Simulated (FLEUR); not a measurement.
# NaFeO2: which magnetic order is lowest, part 2 of 3

A self-consistent run ends on one state, which hangs on the start. Several orders of NaFeO2 are started in FLEUR and their energies compared.

FLEUR MaX-R8.1; LDA (VWN) with U = 5.4 eV, J = 0.9 eV on Fe d; all-electron FLAPW, Dirac cores, scalar-relativistic bands.

So far, largest spin moment in the muffin-tin sphere (μB): step 2 (start 1: ferro +) 4.23.

## (3) Start 2: antiferro q=(1/2,1/2,1/2) +-

Reversing part of the moments tests the sign of the couplings between them.

The cell is doubled to 8 atoms to hold this order. The mesh is halved along the doubled vector, so that both cells sample the same points. The k list default-1 (kpts.xml, not shown) is a Γ-centred 4×8×8 mesh.

Input file inp.xml:

```
<?xml version="1.0" encoding="UTF-8" standalone="no"?>
<fleurInput fleurInputVersion="0.39">
   <comment>
      NaFeO2
   </comment>
   <calculationSetup>
      <cutoffs Kmax="4.38" Gmax="13.1" GmaxXC="13.1" numbands="0"/>
      <scfLoop itmax="130" minDistance="0.0001" maxIterBroyd="15" imix="Anderson" alpha="0.05" precondParam="0.0" spinf="2.0" sdNocoIR="T"/>
      <coreElectrons ctail="T" frcor="F" kcrel="0" coretail_lmax="0"/>
      <xcFunctional name="vwn" relativisticCorrections="F"/>
      <magnetism jspins="2"/>
      <soc l_soc="F" theta="0.0" phi="0.0" spav="F"/>
      <expertModes spex="0" secvar="F"/>
      <geometryOptimization l_f="F" forcealpha="1.0" forcemix="BFGS" epsdisp="0.00001" epsforce="0.00001"/>
      <ldaU l_linMix="F" mixParam="0.05" spinf="1.0"/>
   </calculationSetup>
   <cell>
      <bzIntegration valenceElectrons="74.0" mode="hist" fermiSmearingEnergy="0.00183747">
         <kPointListSelection listName="default-1"/>
         <xi:include xmlns:xi="http://www.w3.org/2001/XInclude" href="kpts.xml"> </xi:include>
      </bzIntegration>
      <xi:include xmlns:xi="http://www.w3.org/2001/XInclude" href="sym.xml"> </xi:include>
      <bulkLattice scale="1.0">
         <bravaisMatrix>
            <row-1>    5.7032047619149164     3.2927468044644024    20.1711434542502204</row-1>
            <row-2>    0.0000000000566918     3.2927468044644024    20.1711434542691173</row-2>
            <row-3>    2.8516023809763555    -1.6463734022888930    20.1711434542502204</row-3>
         </bravaisMatrix>
      </bulkLattice>
   </cell>
   <atomSpecies>
      <species name="Sodium (Na)" element="Na" atomicNumber="11">
         <mtSphere radius="2.8" gridPoints="925" logIncrement="0.012"/>
         <atomicCutoffs lmax="10" lnonsphr="8"/>
         <electronConfig flipSpins="F">
            <coreConfig>(1s1/2)</coreConfig>
            <valenceConfig>(2s1/2) (2p1/2) (2p3/2) (3s1/2)</valenceConfig>
            <stateOccupation state="(3s1/2)" spinUp="0.500000" spinDown="0.500000"/>
         </electronConfig>
         <energyParameters s="3" p="3" d="3" f="4"/>
         <lo type="SCLO" l="0" n="2" eDeriv="0"/>
         <lo type="SCLO" l="1" n="2" eDeriv="0"/>
      </species>
      <species name="Iron (Fe) 4.000" element="Fe" atomicNumber="26">
         <mtSphere radius="2.42" gridPoints="801" logIncrement="0.015"/>
         <atomicCutoffs lmax="10" lnonsphr="8"/>
         <electronConfig flipSpins="F">
            <coreConfig>(1s1/2) (2s1/2) (2p1/2) (2p3/2)</coreConfig>
            <valenceConfig>(3s1/2) (3p1/2) (3p3/2) (4s1/2) (3d3/2) (3d5/2)</valenceConfig>
            <stateOccupation state="(3d3/2)" spinUp="2.0" spinDown="0.4"/>
            <stateOccupation state="(3d5/2)" spinUp="3.0" spinDown="0.6"/>
         </electronConfig>
         <energyParameters s="4" p="4" d="3" f="4"/>
         <ldaU l="2" U="5.4" J="0.9" l_amf="F"/>
         <lo type="SCLO" l="0" n="3" eDeriv="0"/>
         <lo type="SCLO" l="1" n="3" eDeriv="0"/>
      </species>
      <species name="Iron (Fe) -4.000" element="Fe" atomicNumber="26">
         <mtSphere radius="2.42" gridPoints="801" logIncrement="0.015"/>
         <atomicCutoffs lmax="10" lnonsphr="8"/>
         <electronConfig flipSpins="F">
            <coreConfig>(1s1/2) (2s1/2) (2p1/2) (2p3/2)</coreConfig>
            <valenceConfig>(3s1/2) (3p1/2) (3p3/2) (4s1/2) (3d3/2) (3d5/2)</valenceConfig>
            <stateOccupation state="(3d3/2)" spinUp="0.4" spinDown="2.0"/>
            <stateOccupation state="(3d5/2)" spinUp="0.6" spinDown="3.0"/>
         </electronConfig>
         <energyParameters s="4" p="4" d="3" f="4"/>
         <ldaU l="2" U="5.4" J="0.9" l_amf="F"/>
         <lo type="SCLO" l="0" n="3" eDeriv="0"/>
         <lo type="SCLO" l="1" n="3" eDeriv="0"/>
      </species>
      <species name="Oxygen (O)" element="O" atomicNumber="8">
         <mtSphere radius="1.37" gridPoints="453" logIncrement="0.023"/>
         <atomicCutoffs lmax="6" lnonsphr="4"/>
         <electronConfig flipSpins="F">
            <coreConfig>(1s1/2)</coreConfig>
            <valenceConfig>(2s1/2) (2p1/2) (2p3/2)</valenceConfig>
            <stateOccupation state="(2p1/2)" spinUp="0.666667" spinDown="0.666667"/>
            <stateOccupation state="(2p3/2)" spinUp="1.333333" spinDown="1.333333"/>
         </electronConfig>
         <energyParameters s="2" p="2" d="3" f="4"/>
      </species>
   </atomSpecies>
   <atomGroups>
      <atomGroup species="Sodium (Na)">
         <relPos label="                   1">-1.000/4.000 .0000000000 .0000000000</relPos>
         <relPos label="                   2">1.000/4.000 .0000000000 .0000000000</relPos>
         <force calculate="T" relaxXYZ="TTT"/>
      </atomGroup>
      <atomGroup species="Iron (Fe) 4.000">
         <relPos label="                   3">1.000/2.000 1.000/2.000 1.000/2.000</relPos>
         <force calculate="T" relaxXYZ="TTT"/>
      </atomGroup>
      <atomGroup species="Iron (Fe) -4.000">
         <relPos label="                   4">.0000000000 1.000/2.000 1.000/2.000</relPos>
         <force calculate="T" relaxXYZ="TTT"/>
      </atomGroup>
      <atomGroup species="Oxygen (O)">
         <relPos label="                   5">.3674305800 -.2348611600 -.2348611600</relPos>
         <relPos label="                   7">-.3674305800 .2348611600 .2348611600</relPos>
         <force calculate="T" relaxXYZ="TTT"/>
      </atomGroup>
      <atomGroup species="Oxygen (O)">
         <relPos label="                   6">-.1325694200 -.2348611600 -.2348611600</relPos>
         <relPos label="                   8">.1325694200 .2348611600 .2348611600</relPos>
         <force calculate="T" relaxXYZ="TTT"/>
      </atomGroup>
   </atomGroups>
   <output dos="F" band="F" slice="F">
      <bandDOS minEnergy="-.5*Htr" maxEnergy="0.5*Htr" sigma="0.015" storeEVData="T"/>
      <plotting iplot="0" polar="F">
         <plot TwoD="T" vec1="  1.0  0.0  0.0" vec2="  0.0  1.0  0.0" vec3="  0.0  0.0  1.0" zero="  0.0  0.0  0.0" file="plot"/>
      </plotting>
      <moessbauerParams electricFieldGradient="F" isomerShift="F" coreHyperfine="F" valenceHyperfine="F"/>
   </output>
</fleurInput>
```

Input file crystal.txt:

```
NaFeO2
&input film=F cartesian=F /
3.01800598916  1.74244657022  10.67410943399
0.00000000003  1.74244657022  10.67410943400
1.50900299459  -0.87122328514  10.67410943399
1.8897261246
1.0 1.0 1.0

8
11 0.00000000000  0.00000000000  0.00000000000
11 0.50000000000  0.00000000000  0.00000000000
26 0.75000000000  0.50000000000  0.50000000000 : 4.000
26 0.25000000000  0.50000000000  0.50000000000 : -4.000
8 0.61743058000  0.76513884000  0.76513884000
8 0.11743058000  0.76513884000  0.76513884000
8 0.88256942000  0.23486116000  0.23486116000
8 0.38256942000  0.23486116000  0.23486116000

&kpt div1=4 div2=8 div3=8 gamma=T /
```

Launch:

```bash
OMP_NUM_THREADS=1 inpgen -f crystal.txt > inpgen.log  # inp.xml is then edited as shown
OMP_NUM_THREADS=1 mpirun -n 4 fleur_MPI > fleur.log
```

Log:

```text
[banner, memory and clock lines left out]
Welcome to FLEUR        (www.flapw.de)
      MaX-Release 8.1          (www.max-centre.eu)

 ========== k-point set info ==========
 Selected k-point list: default-1
 k-point list type: mesh
 0 x 0 x 0
 Number of k points: 80

 ------------Calculation Setup---------------------------
 Number of PE/node        :            4
 Number of OMP-threads    :            1
 k-points in parallel     :            4
 pe's per k-point         :            1
 No of k-point loops      :           20
 Eigenvalue solver        :       lapack
 Number of basis functions:          868
 Approximate size of matrices (H+S) per k-point:         0.011 GB
 no density matrix found ... skipping LDA+U
 Reset of history
 Iteration:     1   Distance:      29.00913723 me/bohr^3
 Iteration:     2   Distance:      25.08572356 me/bohr^3
 Iteration:     3   Distance:      20.91881848 me/bohr^3
 Iteration:     4   Distance:      11.66466924 me/bohr^3
 Iteration:     5   Distance:      11.84423816 me/bohr^3
 Iteration:     6   Distance:       3.61429028 me/bohr^3
 Iteration:     7   Distance:       2.81737130 me/bohr^3
 Iteration:     8   Distance:       2.72431503 me/bohr^3
 Iteration:     9   Distance:       0.80989072 me/bohr^3
 Iteration:    10   Distance:       0.54322794 me/bohr^3
 Iteration:    11   Distance:       0.11586482 me/bohr^3
 Iteration:    12   Distance:       0.08388291 me/bohr^3
 Iteration:    13   Distance:       0.02160677 me/bohr^3
 Iteration:    14   Distance:       0.01915275 me/bohr^3
 Iteration:    15   Distance:       0.00557808 me/bohr^3
 Iteration:    16   Distance:       0.00297144 me/bohr^3
 Iteration:    17   Distance:       0.00260954 me/bohr^3
 Iteration:    18   Distance:       0.00157929 me/bohr^3
 Iteration:    19   Distance:       0.00143096 me/bohr^3
 Iteration:    20   Distance:       0.00019476 me/bohr^3
 Iteration:    21   Distance:       0.00009257 me/bohr^3

 ********************************************************************
 Run finished successfully
 Stop message:
   all done
 ********************************************************************

--- out.xml (last complete iteration) ---
<iteration numberForCurrentRun="   21" overallNumber="   21">
         [... left out ...]
         <bandgap value="1.5220494125" units="eV"/>
         <sumValenceSingleParticleEnergies value="-35.3412152595" units="Htr"/>
         <FermiEnergy value="0.3748336250" units="Htr"/>
         <valenceDensity>
            <mtCharges spin="1">
               <mtCharge atomType="1" total="4.4300204" s="1.1034219" p="3.1479253" d="0.1110757" f="0.0434783"/>
               <mtCharge atomType="2" total="9.5599171" s="1.2052120" p="3.2720353" d="4.9951485" f="0.0616587"/>
               <mtCharge atomType="3" total="5.3285320" s="1.1809430" p="3.2498262" d="0.8200927" f="0.0562571"/>
               <mtCharge atomType="4" total="2.0403093" s="0.6667566" p="1.3722303" d="0.0012176" f="0.0000815"/>
               <mtCharge atomType="5" total="2.3136039" s="0.6830490" p="1.6278072" d="0.0023830" f="0.0003027"/>
            </mtCharges>
            <mtCharges spin="2">
               <mtCharge atomType="1" total="4.4300204" s="1.1034219" p="3.1479253" d="0.1110757" f="0.0434783"/>
               <mtCharge atomType="2" total="5.3285320" s="1.1809430" p="3.2498262" d="0.8200927" f="0.0562571"/>
               <mtCharge atomType="3" total="9.5599171" s="1.2052120" p="3.2720353" d="4.9951485" f="0.0616587"/>
               <mtCharge atomType="4" total="2.3136039" s="0.6830490" p="1.6278072" d="0.0023830" f="0.0003027"/>
               <mtCharge atomType="5" total="2.0403093" s="0.6667566" p="1.3722303" d="0.0012176" f="0.0000815"/>
            </mtCharges>
            <spinDependentCharge spin="1" total="37.0000000" interstitial="4.5436838" mtSpheres="32.4563162"/>
            <spinDependentCharge spin="2" total="37.0000000" interstitial="4.5436838" mtSpheres="32.4563162"/>
            <totalCharge value="74.0000000000"/>
         </valenceDensity>
         [... left out ...]
         <magneticMomentsInMTSpheres units="muBohr">
            <globalMagMoment atomType="1" vec="0.00000   0.00000   0.00000"/>
            <localMagMoment atomType="1" vec="0.00000   0.00000   0.00000"/>
            <globalMagMoment atomType="2" vec="0.00000   0.00000   4.23139"/>
            <localMagMoment atomType="2" vec="0.00000   0.00000   4.23139"/>
            <globalMagMoment atomType="3" vec="0.00000   0.00000  -4.23139"/>
            <localMagMoment atomType="3" vec="0.00000   0.00000  -4.23139"/>
            <globalMagMoment atomType="4" vec="0.00000   0.00000  -0.27329"/>
            <localMagMoment atomType="4" vec="0.00000   0.00000  -0.27329"/>
            <globalMagMoment atomType="5" vec="0.00000   0.00000   0.27329"/>
            <localMagMoment atomType="5" vec="0.00000   0.00000   0.27329"/>
         </magneticMomentsInMTSpheres>
         [... left out ...]
         <totalEnergy value="    -3163.8057022171" units="Htr">
            <sumOfEigenvalues value="    -1770.6905400471">
               <coreElectrons value="-1735.3493247876"/>
               <valenceElectrons value="-35.3412152595"/>
            </sumOfEigenvalues>
            <densityCoulombPotentialIntegral value="-4744.6975749417"/>
            <densityEffectivePotentialIntegral value="-4965.4924898050"/>
            <chargeDenXCDenIntegral value="-167.0161834731"/>
            <FockExchangeEnergyValence value="0.0000000000"/>
            <FockExchangeEnergyCore value="0.0000000000"/>
         [... left out ...]
            <dftUCorrection value="-0.8598055930"/>
            <tkbTimesEntropy value="0.0000000000"/>
            <freeEnergy value="-3163.8057022171"/>
            <extrapolationTo0K value="-3163.8057022171"/>
         </totalEnergy>
         [... left out ...]
         <ldaUDensityMatrixConvergence>
            <distance spin="1" distance="0.000001"/>
            <distance spin="2" distance="0.000001"/>
         </ldaUDensityMatrixConvergence>
         <densityConvergence units="me/bohr^3">
            <chargeDensity spin="1" distance="0.0000621359"/>
            <chargeDensity spin="2" distance="0.0000621897"/>
            <overallChargeDensity distance="0.0000829938"/>
            <spinDensity distance="0.0000925683"/>
         </densityConvergence>
      </iteration>
```

The job ended after 11 min (4 MPI ranks of Arm Neoverse V1, shared host; peak memory 1 GiB; 45 min of CPU time).

Spin moment in the muffin-tin sphere by atom:

```
atom  spin moment in the muffin-tin sphere (μB)
 Na1                                       0.00
 Na2                                       0.00
 Fe3                                       4.23
 Fe4                                      -4.23
  O5                                      -0.27
  O6                                       0.27
  O7                                      -0.27
  O8                                       0.27
```

Numbers from this step:

```
free energy                                                       : -86091.5390 eV
program's band gap on this mesh (in a metal only a level spacing) : 1.522 eV
magnetization                                                     : 0 μB
final state                                                       : antiferromagnetic
```

It lies 1.90 meV a seeded atom under the first start, and its largest moment is 4.23 μB against 4.23 μB.

## (4) Run 3 (antiferro q=(0,1/2,1/2) +-)

Another pattern of signs weighs the neighbour shells otherwise.

This order needs a doubled cell of 8 atoms. The mesh is halved along the doubled vector, so that both cells sample the same points. The k list default-1 (kpts.xml, not shown) is a Γ-centred 8×4×8 mesh.

Edit inp.xml of step 3 so:

```diff
@@ -24,5 +24,5 @@
          <bravaisMatrix>
-            <row-1>    5.7032047619149164     3.2927468044644024    20.1711434542502204</row-1>
-            <row-2>    0.0000000000566918     3.2927468044644024    20.1711434542691173</row-2>
-            <row-3>    2.8516023809763555    -1.6463734022888930    20.1711434542502204</row-3>
+            <row-1>    2.8516023809385609     1.6463734022699956    10.0855717271345586</row-1>
+            <row-2>   -5.7032047618960195     3.2927468044455050    20.1711434542502204</row-2>
+            <row-3>   -2.8516023810141502    -1.6463734022699956    20.1711434542691173</row-3>
          </bravaisMatrix>
@@ -85,4 +85,7 @@
       <atomGroup species="Sodium (Na)">
-         <relPos label="                   1">-1.000/4.000 .0000000000 .0000000000</relPos>
-         <relPos label="                   2">1.000/4.000 .0000000000 .0000000000</relPos>
+         <relPos label="                   1">.0000000000 .0000000000 .0000000000</relPos>
+         <force calculate="T" relaxXYZ="TTT"/>
+      </atomGroup>
+      <atomGroup species="Sodium (Na)">
+         <relPos label="                   2">.0000000000 1.000/2.000 .0000000000</relPos>
          <force calculate="T" relaxXYZ="TTT"/>
@@ -90,3 +93,3 @@
       <atomGroup species="Iron (Fe) 4.000">
-         <relPos label="                   3">1.000/2.000 1.000/2.000 1.000/2.000</relPos>
+         <relPos label="                   3">1.000/2.000 .0000000000 1.000/2.000</relPos>
          <force calculate="T" relaxXYZ="TTT"/>
@@ -94,3 +97,3 @@
       <atomGroup species="Iron (Fe) -4.000">
-         <relPos label="                   4">.0000000000 1.000/2.000 1.000/2.000</relPos>
+         <relPos label="                   4">1.000/2.000 1.000/2.000 1.000/2.000</relPos>
          <force calculate="T" relaxXYZ="TTT"/>
@@ -98,4 +101,4 @@
       <atomGroup species="Oxygen (O)">
-         <relPos label="                   5">.3674305800 -.2348611600 -.2348611600</relPos>
-         <relPos label="                   7">-.3674305800 .2348611600 .2348611600</relPos>
+         <relPos label="                   5">-.2348611600 .0000000000 -.2348611600</relPos>
+         <relPos label="                   7">.2348611600 .0000000000 .2348611600</relPos>
          <force calculate="T" relaxXYZ="TTT"/>
@@ -103,4 +106,4 @@
       <atomGroup species="Oxygen (O)">
-         <relPos label="                   6">-.1325694200 -.2348611600 -.2348611600</relPos>
-         <relPos label="                   8">.1325694200 .2348611600 .2348611600</relPos>
+         <relPos label="                   6">-.2348611600 1.000/2.000 -.2348611600</relPos>
+         <relPos label="                   8">.2348611600 1.000/2.000 .2348611600</relPos>
          <force calculate="T" relaxXYZ="TTT"/>
```

Input file crystal.txt:

```
NaFeO2
&input film=F cartesian=F /
1.50900299457  0.87122328513  5.33705471700
-3.01800598915  1.74244657021  10.67410943399
-1.50900299461  -0.87122328513  10.67410943400
1.8897261246
1.0 1.0 1.0

8
11 0.00000000000  0.00000000000  0.00000000000
11 0.00000000000  0.50000000000  0.00000000000
26 0.50000000000  0.00000000000  0.50000000000 : 4.000
26 0.50000000000  0.50000000000  0.50000000000 : -4.000
8 0.76513884000  0.00000000000  0.76513884000
8 0.76513884000  0.50000000000  0.76513884000
8 0.23486116000  0.00000000000  0.23486116000
8 0.23486116000  0.50000000000  0.23486116000

&kpt div1=8 div2=4 div3=8 gamma=T /
```

Log:

```text
[banner, memory and clock lines left out]
Welcome to FLEUR        (www.flapw.de)
      MaX-Release 8.1          (www.max-centre.eu)

 ========== k-point set info ==========
 Selected k-point list: default-1
 k-point list type: mesh
 8 x 4 x 8
 Number of k points: 132

 [... set-up left out ...]
 no density matrix found ... skipping LDA+U
 Reset of history
 Iteration:     1   Distance:      28.89625746 me/bohr^3
 Iteration:     2   Distance:      25.07538072 me/bohr^3
 Iteration:     3   Distance:      20.86637124 me/bohr^3
[...]
[... left out ...]
            <freeEnergy value="-3163.8058813690"/>
            <extrapolationTo0K value="-3163.8058813690"/>
         </totalEnergy>
         [... left out ...]
         <ldaUDensityMatrixConvergence>
            <distance spin="1" distance="0.000004"/>
            <distance spin="2" distance="0.000004"/>
         </ldaUDensityMatrixConvergence>
         <densityConvergence units="me/bohr^3">
            <chargeDensity spin="1" distance="0.0000497334"/>
            <chargeDensity spin="2" distance="0.0000500865"/>
            <overallChargeDensity distance="0.0000708011"/>
            <spinDensity distance="0.0000703657"/>
         </densityConvergence>
      </iteration>
```

It took 15 min on 4 MPI ranks; peak memory 1.1 GiB.

Spin moment in the muffin-tin sphere by atom:

```
atom  spin moment in the muffin-tin sphere (μB)
 Na1                                       0.03
 Na2                                      -0.03
 Fe3                                       4.20
 Fe4                                      -4.20
  O5                                      -0.09
  O6                                       0.09
  O7                                      -0.09
  O8                                       0.09
```

Read from the output:

* free energy: -86091.5438 eV
* program's band gap on this mesh (in a metal only a level spacing): 1.745 eV
* magnetization: 0 μB
* final state: antiferromagnetic

It lies 4.34 meV a seeded atom under the first start, and its largest moment is 4.20 μB against 4.23 μB.

(Part 2 of 3 ends here.)

[Logs and program files are shortened in this print: banners, set-up blocks, solver, clock and traceback lines can be left out without a mark of their own.]

[Logs are printed without paths, hosts, clocks, repeated set-up lines and the standing remarks that a program may print on its own settings, such as how far it seeks lower states.]

[Hosts, paths, dates, database ids (printed as entryN), source tags and the programs' standing remarks are cut or masked in the printed files.]

[Where a cell is said to come from a database of computed structures, the database is the Materials Project.]
